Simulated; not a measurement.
# BN (P6_3mc): S_N, q = −1, part 2 of 2

How does the lattice of BN (P6_3mc) respond to S_N at charge −1, and which states lie at the filling edge? The model is a cell of 128 host atoms with 1 N taken out and 1 S put in.

Plane-wave PAW DFT, r2SCAN and PBEsol; relaxation and single points of a defect supercell at fixed charge in a uniform background.

So far. Step 2 (Relaxation, r2SCAN): Among the atoms that came to bonding distance: B55–B24 1.66 Å (from 2.54).

**3. Single point**

Level of this step: plane-wave PAW DFT, r2SCAN; single point of a charged defect supercell on the structure relaxed with r2SCAN; PAW set soft_1.

The relaxed structure is kept and the sampling changed to a 2×2×2 shifted mesh. This run also reports how far each state near the gap is spread.

The sampling is now a 2×2×2 shifted mesh.

File qm1.point/input.yaml:

```yaml
crystal:
  checkpoint: "../qm1.relax.run"
  host: checkpoint
total_charge: -1
basis:
  ecutwfc: 500
  xc_grid: 2
hamiltonian:
  xc: r2scan
  pseudopotentials: { kind: paw, paw: { folder: soft_1 } }
kpoints:
  mp_grid: { grid: [2, 2, 2], shift: [0.5, 0.5, 0.5] }
scf:
  occupations: { method: fermi_dirac, width: 0.01 }
  max_iter: 100
output:
  forces: true
  eigenvalues: true
  charged_corrections:
    epsilon: [4.59, 4.59, 4.76]
    static_epsilon: [6.67, 6.67, 7.23]
    defect_position: [0.552159, 0.385492, 0.5]
  eigenstates: { localisation: true }
  populations: true
  band_densities: [{ bands: [v1, v1] }, { bands: [c1, c1] }]
  write_density: true
  write_potential: true
  volumetric_format: npy
  elf: true
checkpoint:
  read: "../qm1.relax.run"
  write: "../qm1.point.run"
  compress: false
  write_wavefunctions: false
  write_every: 100000
```

Launch:

```bash
$ dft run input.yaml --threads 8 --pin off --max-ram 22609MiB --backend cpu --events-out ev --progress --plain --runs-dir out
```

Numbers of over 12 decimals in the logs are rounded to 6 here.

Log:

```text
[...]
crystal.checkpoint: the structure is that of <dir>, a `relax` run, at its step 29: its result, under r2scan at a charge of -1 e; 128 atoms read, 0 with a starting moment; crystal.structure_sha256 for this input is
[...]
Crystal: 128 atoms, lattice volume = 754.123 Å³
Basis set: ecut = 500 eV, 19137 PW (Γ), exchange–correlation on 180×180×144 points (8 copies of the dense FFT grid, shifted against one another)
Bands: 385, of which v1, the nominal top of the filled ones, is band 257 counted from 1 (256 counted from 0)
Symmetry: 1 space group operations
[...]
k-points: 4 of 8 (time reversal used)
[...]
SCF iter   6: F=-35309.287518 eV  HF=-35309.287518 eV  |F-HF|=1.97e-9  |Δ(HF+E_count)|=   6.92e-8  Δρ=1.02e-6  dr2=6.05e-9  dr2_τ=1.19e-9  ethr=1.95e-11  ⟨swp⟩=17.5  Hψ=10712  notcnv=0
SCF 1 converged in 6 iterations: F = -35309.287518 eV  dr2 = 6.05e-9
[...]
SCF converged after 6 iterations
Free energy (F): -35309.287518 eV
[...]
Internal energy: -35309.287518 eV  (E = F + TS)
E sigma→0 (E₀):  -35309.287518 eV
Fermi energy:    15.715366 eV
[...]
--- Forces (eV/Å), atoms counted from 1 ---
  atom   1  B      0.03609081    -0.02077400    -0.01381017
  atom   2  B      0.07493115    -0.01725144    -0.03757886
  [... 1 atom left out ...]
  atom   4  B      0.03969869    -0.00871604    -0.01420357
  [... 10 atoms left out ...]
  atom  15  N     -0.05230404     0.05518270     0.00014222
  [... 8 atoms left out ...]
  atom  24  B      0.02453769    -0.00535147     0.04809423
  [... 30 atoms left out ...]
  atom  55  B      0.00917877     0.00925668    -0.03225850
  [... 26 atoms left out ...]
  atom  82  B     -0.01123744    -0.01064774    -0.04095253
  [... 11 atoms left out ...]
  atom  94  S      0.04852344    -0.00856421    -0.08627094
  [... 1 atom left out ...]
  atom  96  N     -0.04621098     0.01794601     0.05137717
  [... 14 atoms left out ...]
  atom 111  N     -0.07091315     0.02527351     0.00423913
  [... 1 atom left out ...]
  atom 113  B      0.01743406    -0.02323350    -0.01982662
  [... 11 atoms left out ...]
  atom 125  N     -0.04914611     0.02070227     0.00272364
  [... 3 atoms left out ...]
  max |Σ_I F_I| component: 6.59e-4 eV/Å
[...]
F Makov-Payne    = n/a  (the rows are of the electrons' constant alone; dft place-levels tells what screens the charge)
[...]
--- Band table (eV) ---
[...]
[... further k-points left out ...]
--- Löwdin populations: 128 sites ---
  site symbol       q [e]
     0      B      2.6504
     1      B      2.6639
  [... 1 atom left out ...]
     3      B      2.8686
  [... 10 atoms left out ...]
    14      N      5.3214
  [... 8 atoms left out ...]
    23      B      3.1059
  [... 30 atoms left out ...]
    54      B      2.7887
  [... 26 atoms left out ...]
    81      B      2.9005
  [... 11 atoms left out ...]
    93      S      5.0035
  [... 1 atom left out ...]
    95      N      5.3217
  [... 14 atoms left out ...]
   110      N      5.3223
  [... 1 atom left out ...]
   112      B      2.8699
  [... 11 atoms left out ...]
   124      N      5.2964
  [... 3 atoms left out ...]
  spilling = 0.004320 (of n_electrons = 514.000000)
--- Band densities, each state counted as filled ---
  window                                       electrons  max residual (eV)  cut levels
  bands: [v1, v1]                               2.000000             1.5e-9           0
  bands: [c1, c1]                               2.000000             2.8e-4           0
```

It took 2 min on 8 threads of Arm Neoverse V2, shared host; peak memory 7 GiB.

The column dr2 measures how far the density is from self-consistency, as an energy; F and HF (Harris–Foulkes) agree once it is small.

Under r2SCAN at a 2×2×2 shifted mesh the largest force component on this structure is 0.10 eV/Å, so it isn't at rest in these settings.

States next to the filling edge at the first k-point, on the run's own zero (eigenstates.tsv). The participation number counts the atoms that a state is spread over, of 128; bands count from 0.

```
spin  band  energy (eV)  occupation  participation  largest share on  share
both   251       10.375        2.00           91.9               N75   0.02
both   252       10.619        2.00           61.2              N105   0.06
both   253       10.791        2.00           64.0               N89   0.03
both   254       11.546        2.00            9.8               N89   0.29
both   255       11.768        2.00            8.4              N105   0.29
both   256       14.224        2.00           10.8               B24   0.20
both   257       17.425        0.00           40.3               S94   0.11
both   258       17.608        0.00           44.2               S94   0.09
both   259       17.907        0.00           37.6               S94   0.09
both   260       18.368        0.00           30.2               S94   0.14
both   261       18.453        0.00           76.3               S94   0.06
```

Under r2SCAN at the first k-point of a 2×2×2 shifted mesh, the highest filled state is spread over 11 of 128 atoms, and the lowest empty one, 3.20 eV above it, is spread over 40 of 128 atoms.

Valence electrons by atom (Löwdin), nearest atoms first, with the excess over far atoms of the same element, which can also hold differences between inequivalent host sites (the log counts sites from 0):

```
atom  distance from the centre (Å)  electrons  excess
 S94                          0.03      5.003       -
 B24                          1.72      3.106   0.452
  B4                          1.76      2.869   0.215
 B82                          1.77      2.900   0.247
B113                          1.77      2.870   0.216
N125                          2.56      5.296  -0.032
 N15                          2.58      5.321  -0.007
 B55                          2.58      2.789   0.135
```

Smooth density of the highest filled band in the ab plane at fractional z = 0.500, through the centre, with atoms of B and N and S within 0.45 Å of it.

Ten steps, logarithmic in the rise over the least value, from '0' (0.00 Å⁻³) to '9' (0.43 Å⁻³), each cell a mean:
```
0000000000000000000000000000000000
0000000000000000000000000010000000
0000000000000000000000000000000000
0000000000000000000000000000000000
0000000000000000000000000000000000
0000000000000000000000000000000000
0000000000000000000000000000000000
0000000000000000000000000000000000
0000000001100000000000000000000000
0000000001100000000000000000000000
0000000000000000000000000000000000
0000012210000000000000001100000000
0000023433313444200000001101100000
0000023556537887531123211322110000
1121023224258998632256530310000000
0011001001047997356346642210000001
0000000000013477665214424210000000
0000000000001465421000001100000000
0000000000000112465300000000000000
0000000000000014796200000000000000
0000000011131011367520000000000000
0000000000110001355420000000000000
0000000000000001232100000000000000
0000000000000000000000000000000000
```
Columns run along a (12.2 Å), rows up along b (12.2 Å). Atoms in or near the plane, at fractional coordinates: B at (0.17, 0.33), B at (0.42, 0.08), B at (0.21, 0.04), B at (0.43, 0.32), N at (0.01, 0.18), N at (0.25, 0.42), N at (0.05, 0.39), N at (0.30, 0.14), B at (0.17, 0.83), B at (0.42, 0.58), B at (0.21, 0.54), B at (0.46, 0.79), N at (0.01, 0.68), N at (0.26, 0.93) and more.

Smooth density of the lowest empty band in the ab plane at fractional z = 0.500, through the centre, with atoms of B and N and S within 0.45 Å of it.

Ten steps, logarithmic in the rise over the least value, from '0' (0.00 × 1e-2 Å⁻³) to '9' (1.27 × 1e-2 Å⁻³), each cell a mean:
```
4554212222113442013321011221245521
4553344553235665432111345543256654
6764454335314566545423554354135666
3663244455421356424522554555313564
6653125566542034444310245666531454
5531011245553101343101113566641025
3312454212331011211034431245420122
5424566432211344552145655433213455
5523566543532453344125666665325543
6541256624642443454312566345415556
6654135545422334455432478665301466
5665335664112322344433456664112124
3443234542332211223466652332355531
3221111246535532357898875552467654
4432332244368865778888873564356665
2441344445689988978985665775224553
5531025666778779847986357776531344
5420111456664367625653123566542025
3412443124431244245413543134420123
5424565421233442365246665432202456
4413566543544553243356666555424544
6642367634631453222123565336514545
7765246655530034444321244444212367
7776413454310001344442114542033235
```
Columns run along a (12.2 Å), rows up along b (12.2 Å). Atoms in or near the plane, at fractional coordinates: B at (0.17, 0.33), B at (0.42, 0.08), B at (0.21, 0.04), B at (0.43, 0.32), N at (0.01, 0.18), N at (0.25, 0.42), N at (0.05, 0.39), N at (0.30, 0.14), B at (0.17, 0.83), B at (0.42, 0.58), B at (0.21, 0.54), B at (0.46, 0.79), N at (0.01, 0.68), N at (0.26, 0.93) and more.

ELF in the ab plane at fractional z = 0.500, through the centre, with atoms of B and N and S within 0.45 Å of it. It is the smooth field of the valence electrons, not physical close to the nuclei.

Values, 13 rows by 16 columns, each cell a mean:
```
0.47 0.41 0.16 0.71 0.54 0.39 0.05 0.08 0.46 0.42 0.16 0.72 0.54 0.39 0.05 0.08
0.60 0.65 0.46 0.72 0.57 0.28 0.07 0.40 0.60 0.65 0.45 0.73 0.57 0.28 0.07 0.39
0.56 0.38 0.20 0.21 0.08 0.04 0.24 0.18 0.55 0.37 0.20 0.21 0.08 0.05 0.24 0.17
0.63 0.28 0.08 0.07 0.31 0.27 0.13 0.68 0.62 0.30 0.07 0.07 0.30 0.26 0.13 0.69
0.53 0.39 0.05 0.30 0.57 0.61 0.45 0.76 0.54 0.40 0.05 0.31 0.56 0.61 0.44 0.77
0.18 0.05 0.22 0.26 0.67 0.56 0.22 0.28 0.18 0.05 0.22 0.26 0.67 0.56 0.22 0.29
0.16 0.14 0.16 0.57 0.61 0.18 0.14 0.10 0.23 0.22 0.15 0.55 0.63 0.20 0.13 0.11
0.57 0.58 0.37 0.73 0.48 0.50 0.68 0.52 0.42 0.48 0.41 0.71 0.45 0.50 0.04 0.21
0.74 0.69 0.28 0.42 0.32 0.20 0.37 0.56 0.70 0.71 0.49 0.37 0.40 0.09 0.17 0.36
0.54 0.13 0.18 0.15 0.07 0.09 0.21 0.34 0.41 0.17 0.17 0.20 0.08 0.06 0.19 0.38
0.46 0.46 0.04 0.14 0.56 0.53 0.23 0.70 0.51 0.47 0.04 0.13 0.55 0.52 0.24 0.72
0.49 0.16 0.12 0.43 0.68 0.70 0.40 0.63 0.64 0.29 0.12 0.42 0.68 0.70 0.39 0.59
0.04 0.05 0.22 0.22 0.51 0.20 0.20 0.18 0.09 0.05 0.22 0.22 0.51 0.21 0.20 0.19
```
Columns run along a (12.2 Å), rows up along b (12.2 Å). Atoms in or near the plane, at fractional coordinates: B at (0.17, 0.33), B at (0.42, 0.08), B at (0.21, 0.04), B at (0.43, 0.32), N at (0.01, 0.18), N at (0.25, 0.42), N at (0.05, 0.39), N at (0.30, 0.14), B at (0.17, 0.83), B at (0.42, 0.58), B at (0.21, 0.54), B at (0.46, 0.79), N at (0.01, 0.68), N at (0.26, 0.93) and more.

**4. Single point, PBEsol**

PBEsol on the same structure is run to see how far the result rests on the functional, though not on the errors that semilocal functionals share; the sampling changes too, to one point at (¼, ¼, ¼), so differences hold both changes. This run also reports how far each state near the gap is spread.

The sampling is now one point at (¼, ¼, ¼).

File qm1.pbesol/input.yaml:

```yaml
crystal:
  checkpoint: "../qm1.relax.run"
  host: checkpoint
total_charge: -1
basis:
  ecutwfc: 420
  xc_grid: 2
hamiltonian:
  xc: pbesol
  pseudopotentials: { kind: paw, paw: { folder: soft_1 }, xc_functional: pbe }
kpoints:
  mp_grid: { grid: [1, 1, 1], shift: [0.25, 0.25, 0.25] }
scf:
  occupations: { method: fermi_dirac, width: 0.01 }
  max_iter: 100
output:
  forces: true
  eigenvalues: true
  charged_corrections:
    epsilon: [4.59, 4.59, 4.76]
    static_epsilon: [6.67, 6.67, 7.23]
    defect_position: [0.552159, 0.385492, 0.5]
  eigenstates: { localisation: true }
  populations: true
  band_densities: [{ bands: [v1, v1] }, { bands: [c1, c1] }]
  write_density: true
  write_potential: true
  volumetric_format: npy
checkpoint:
  write: "../qm1.pbesol.run"
  compress: false
  write_wavefunctions: false
  write_every: 100000
```

Log:

```text
[...]
Crystal: 128 atoms, lattice volume = 754.123 Å³
Basis set: ecut = 420 eV, 14717 PW (Γ), exchange–correlation on 180×180×144 points (8 copies of the dense FFT grid, shifted against one another)
Bands: 385, of which v1, the nominal top of the filled ones, is band 257 counted from 1 (256 counted from 0)
Symmetry: 1 space group operations
[...]
k-points: 1
[...]
SCF iter   1: F=—  HF=-34687.873412 eV  |F-HF|=—  |Δ(HF+E_count)|=         —  Δρ=1.40e-1  dr2=1.23e2  ethr=3.10e-3  ⟨swp⟩=7.0  Hψ=1456  notcnv=0  defer=116
[...]
SCF iter   9: F=-34645.740859 eV  HF=-34645.740859 eV  |F-HF|=6.00e-8  |Δ(HF+E_count)|=   2.42e-7  Δρ=4.05e-6  dr2=9.42e-8  ethr=1.95e-11  ⟨swp⟩=22.0  Hψ=3906  notcnv=0
SCF 1 converged in 9 iterations: F = -34645.740859 eV  dr2 = 9.42e-8
[...]
SCF converged after 9 iterations
Free energy (F): -34645.740859 eV
[...]
[... 3 atoms left out ...]
  max |Σ_I F_I| component: 1.94e-4 eV/Å
[...]
--- Band table (eV) ---
[...]
--- Löwdin populations: 128 sites ---
  site symbol       q [e]
     0      B      2.7129
     1      B      2.7258
  [... 1 atom left out ...]
     3      B      2.9225
[...]
14      N      5.2647
[...]
23      B      3.1279
[...]
54      B      2.8370
[...]
81      B      2.9521
  [... 11 atoms left out ...]
    93      S      4.9814
  [... 1 atom left out ...]
    95      N      5.2643
  [... 14 atoms left out ...]
   110      N      5.2656
  [... 1 atom left out ...]
   112      B      2.9245
  [... 11 atoms left out ...]
   124      N      5.2407
  [... 3 atoms left out ...]
  spilling = 0.003893 (of n_electrons = 514.000000)
--- Band densities, each state counted as filled ---
  window                                       electrons  max residual (eV)  cut levels
  bands: [v1, v1]                               2.000000             1.2e-9           0
  bands: [c1, c1]                               2.000000             3.7e-4           0
[key lines of the parts left out:]
Fermi energy:    15.489081 eV
```

Elapsed: 24 s, on 8 threads; peak memory 2 GiB; 2.8 min of CPU time.

Under PBEsol at one point at (¼, ¼, ¼) the largest force component on this structure is 0.43 eV/Å, so it isn't at rest in these settings.

Under PBEsol at one point at (¼, ¼, ¼), the highest filled state is spread over 11 of 128 atoms, and the lowest empty one, 2.68 eV above it, is spread over 54 of 128 atoms.

Smooth density of the highest filled band in the ab plane at fractional z = 0.500, through the centre, with atoms of B and N and S within 0.45 Å of it.

Values in Å⁻³, 13 rows by 16 columns, each cell a mean:
```
0.00 0.00 0.00 0.00 0.00 0.00 0.00 0.00 0.00 0.00 0.00 0.00 0.00 0.00 0.00 0.00
0.00 0.00 0.00 0.00 0.00 0.00 0.00 0.00 0.00 0.00 0.00 0.00 0.00 0.00 0.00 0.00
0.00 0.00 0.00 0.00 0.00 0.00 0.00 0.00 0.00 0.00 0.00 0.00 0.00 0.00 0.00 0.00
0.00 0.00 0.00 0.00 0.00 0.00 0.00 0.00 0.00 0.00 0.00 0.00 0.00 0.00 0.00 0.00
0.00 0.00 0.00 0.00 0.00 0.00 0.00 0.00 0.00 0.00 0.00 0.00 0.00 0.00 0.00 0.00
0.00 0.00 0.00 0.00 0.00 0.00 0.00 0.00 0.00 0.00 0.00 0.00 0.00 0.00 0.00 0.00
0.00 0.00 0.00 0.02 0.01 0.00 0.02 0.01 0.00 0.00 0.00 0.00 0.00 0.00 0.00 0.00
0.00 0.00 0.01 0.03 0.05 0.06 0.25 0.11 0.01 0.02 0.03 0.01 0.01 0.00 0.00 0.00
0.00 0.00 0.00 0.00 0.00 0.04 0.25 0.09 0.05 0.02 0.06 0.02 0.01 0.00 0.00 0.00
0.00 0.00 0.00 0.00 0.00 0.00 0.03 0.05 0.02 0.00 0.00 0.01 0.00 0.00 0.00 0.00
0.00 0.00 0.00 0.00 0.00 0.00 0.00 0.07 0.18 0.01 0.00 0.00 0.00 0.00 0.00 0.00
0.00 0.00 0.00 0.00 0.00 0.01 0.00 0.02 0.10 0.02 0.00 0.00 0.00 0.00 0.00 0.00
0.00 0.00 0.00 0.00 0.00 0.00 0.00 0.00 0.01 0.00 0.00 0.00 0.00 0.00 0.00 0.00
```
Columns run along a (12.2 Å), rows up along b (12.2 Å). Atoms in or near the plane, at fractional coordinates: B at (0.17, 0.33), B at (0.42, 0.08), B at (0.21, 0.04), B at (0.43, 0.32), N at (0.01, 0.18), N at (0.25, 0.42), N at (0.05, 0.39), N at (0.30, 0.14), B at (0.17, 0.83), B at (0.42, 0.58), B at (0.21, 0.54), B at (0.46, 0.79), N at (0.01, 0.68), N at (0.26, 0.93) and more.

From the caveats of place-levels on the r2SCAN run of this state at a 2×2×2 shifted mesh, each cut to its opening words:

- charge −1: it parts from the run at its places by a charge that spreads by about 0.9 Å along one vector (0.9 Å or more is wide), by its potential at epsilon [4.59, 4.59, [...]
- charge −1: its alignment with the host at atomic sites is doubtful: the mean over the far sites moves by -0.0606 eV from their farther parts to their nearer, more than [...]
- charge −1: the far atoms show a dipole or second moment of the defect's charge, for which the correction takes or leaves out 0.29 eV: further moments aren't read, and the [...]
- charge −1: its displacements don't fall off away from the defect: farther atoms stand 0.012 Å off the host's places

**5. What came out**

| Quantity | Value |
| --- | --- |
| charge | −1 |
| total moment | none, the run has no spin polarisation |
| energy gained in the first finished relaxation of this state as set up | 9.68 eV, from the randomly displaced start |
| largest displacement from the ideal sites (r2SCAN) | 0.57 Å |
| neighbours of S94 (r2SCAN) | B 1.68, B 1.78, B 1.78, B 1.78, N 2.56, B 2.57, N 2.58, N 2.58, N 2.59, N 2.59, N 2.61 Å |
| move of S94 off its site | 0.03 Å |
| highest filled state at the first k-point (r2SCAN, 2×2×2 shifted mesh) | spread over 11 of 128 atoms |
| lowest empty state at the first k-point (r2SCAN, 2×2×2 shifted mesh) | 3.20 eV above it, spread over 40 of 128 atoms |
| highest filled state at the first k-point (PBEsol, one point at (¼, ¼, ¼)) | spread over 11 of 128 atoms |
| lowest empty state at the first k-point (PBEsol, one point at (¼, ¼, ¼)) | 2.68 eV above it, spread over 54 of 128 atoms |

**Reading.** At charge −1 the cell relaxes by 9.68 eV from its start (a figure that depends in part on that start) in its first finished relaxation; after the last one (r2SCAN) atoms stand up to 0.57 Å from the ideal sites; at the first k-point (r2SCAN, 2×2×2 shifted mesh) the highest filled state is spread over 11 of 128 atoms and the lowest empty one lies 3.20 eV above it. place-levels (r2SCAN) holds charge −1 at 0 μB, and puts (0/−1) at 5.30 eV (no change of the lowest state) above the valence top, with a gap of 5.72 eV. The energy fell by 9.681 eV from the randomly displaced start; against the sites as typed, B24 ends farthest off, by 0.57 Å, once the mean shift is taken out. Under r2SCAN at a 2×2×2 shifted mesh the largest force component on this structure is 0.10 eV/Å, so it isn't at rest in these settings. Against a neutral run at the same places, place-levels reads the difference in charge as wide (0.90 Å where it is widest against the cell, wide from 0.88 Å); the carrier so read can be that of either run. What this leaves open (r2SCAN results): r2SCAN makes the gap too small and tends to spread out bound carriers; force components of up to 0.10 eV/Å remain in a run at the final settings.

[Logs are printed without paths, hosts, clocks, repeated set-up lines and the standing remarks that a program may print on its own settings, such as how far it seeks lower states.]

[Hosts, paths, dates, database ids (printed as entryN), source tags and the programs' standing remarks are cut or masked in the printed files.]

[A defect's name tells the site on which it was built; relaxed atoms can leave that site.]

[For some hosts the program warned that the k-mesh of the response run may be too coarse for force constants and the static dielectric constant; such warnings are not shown here.]
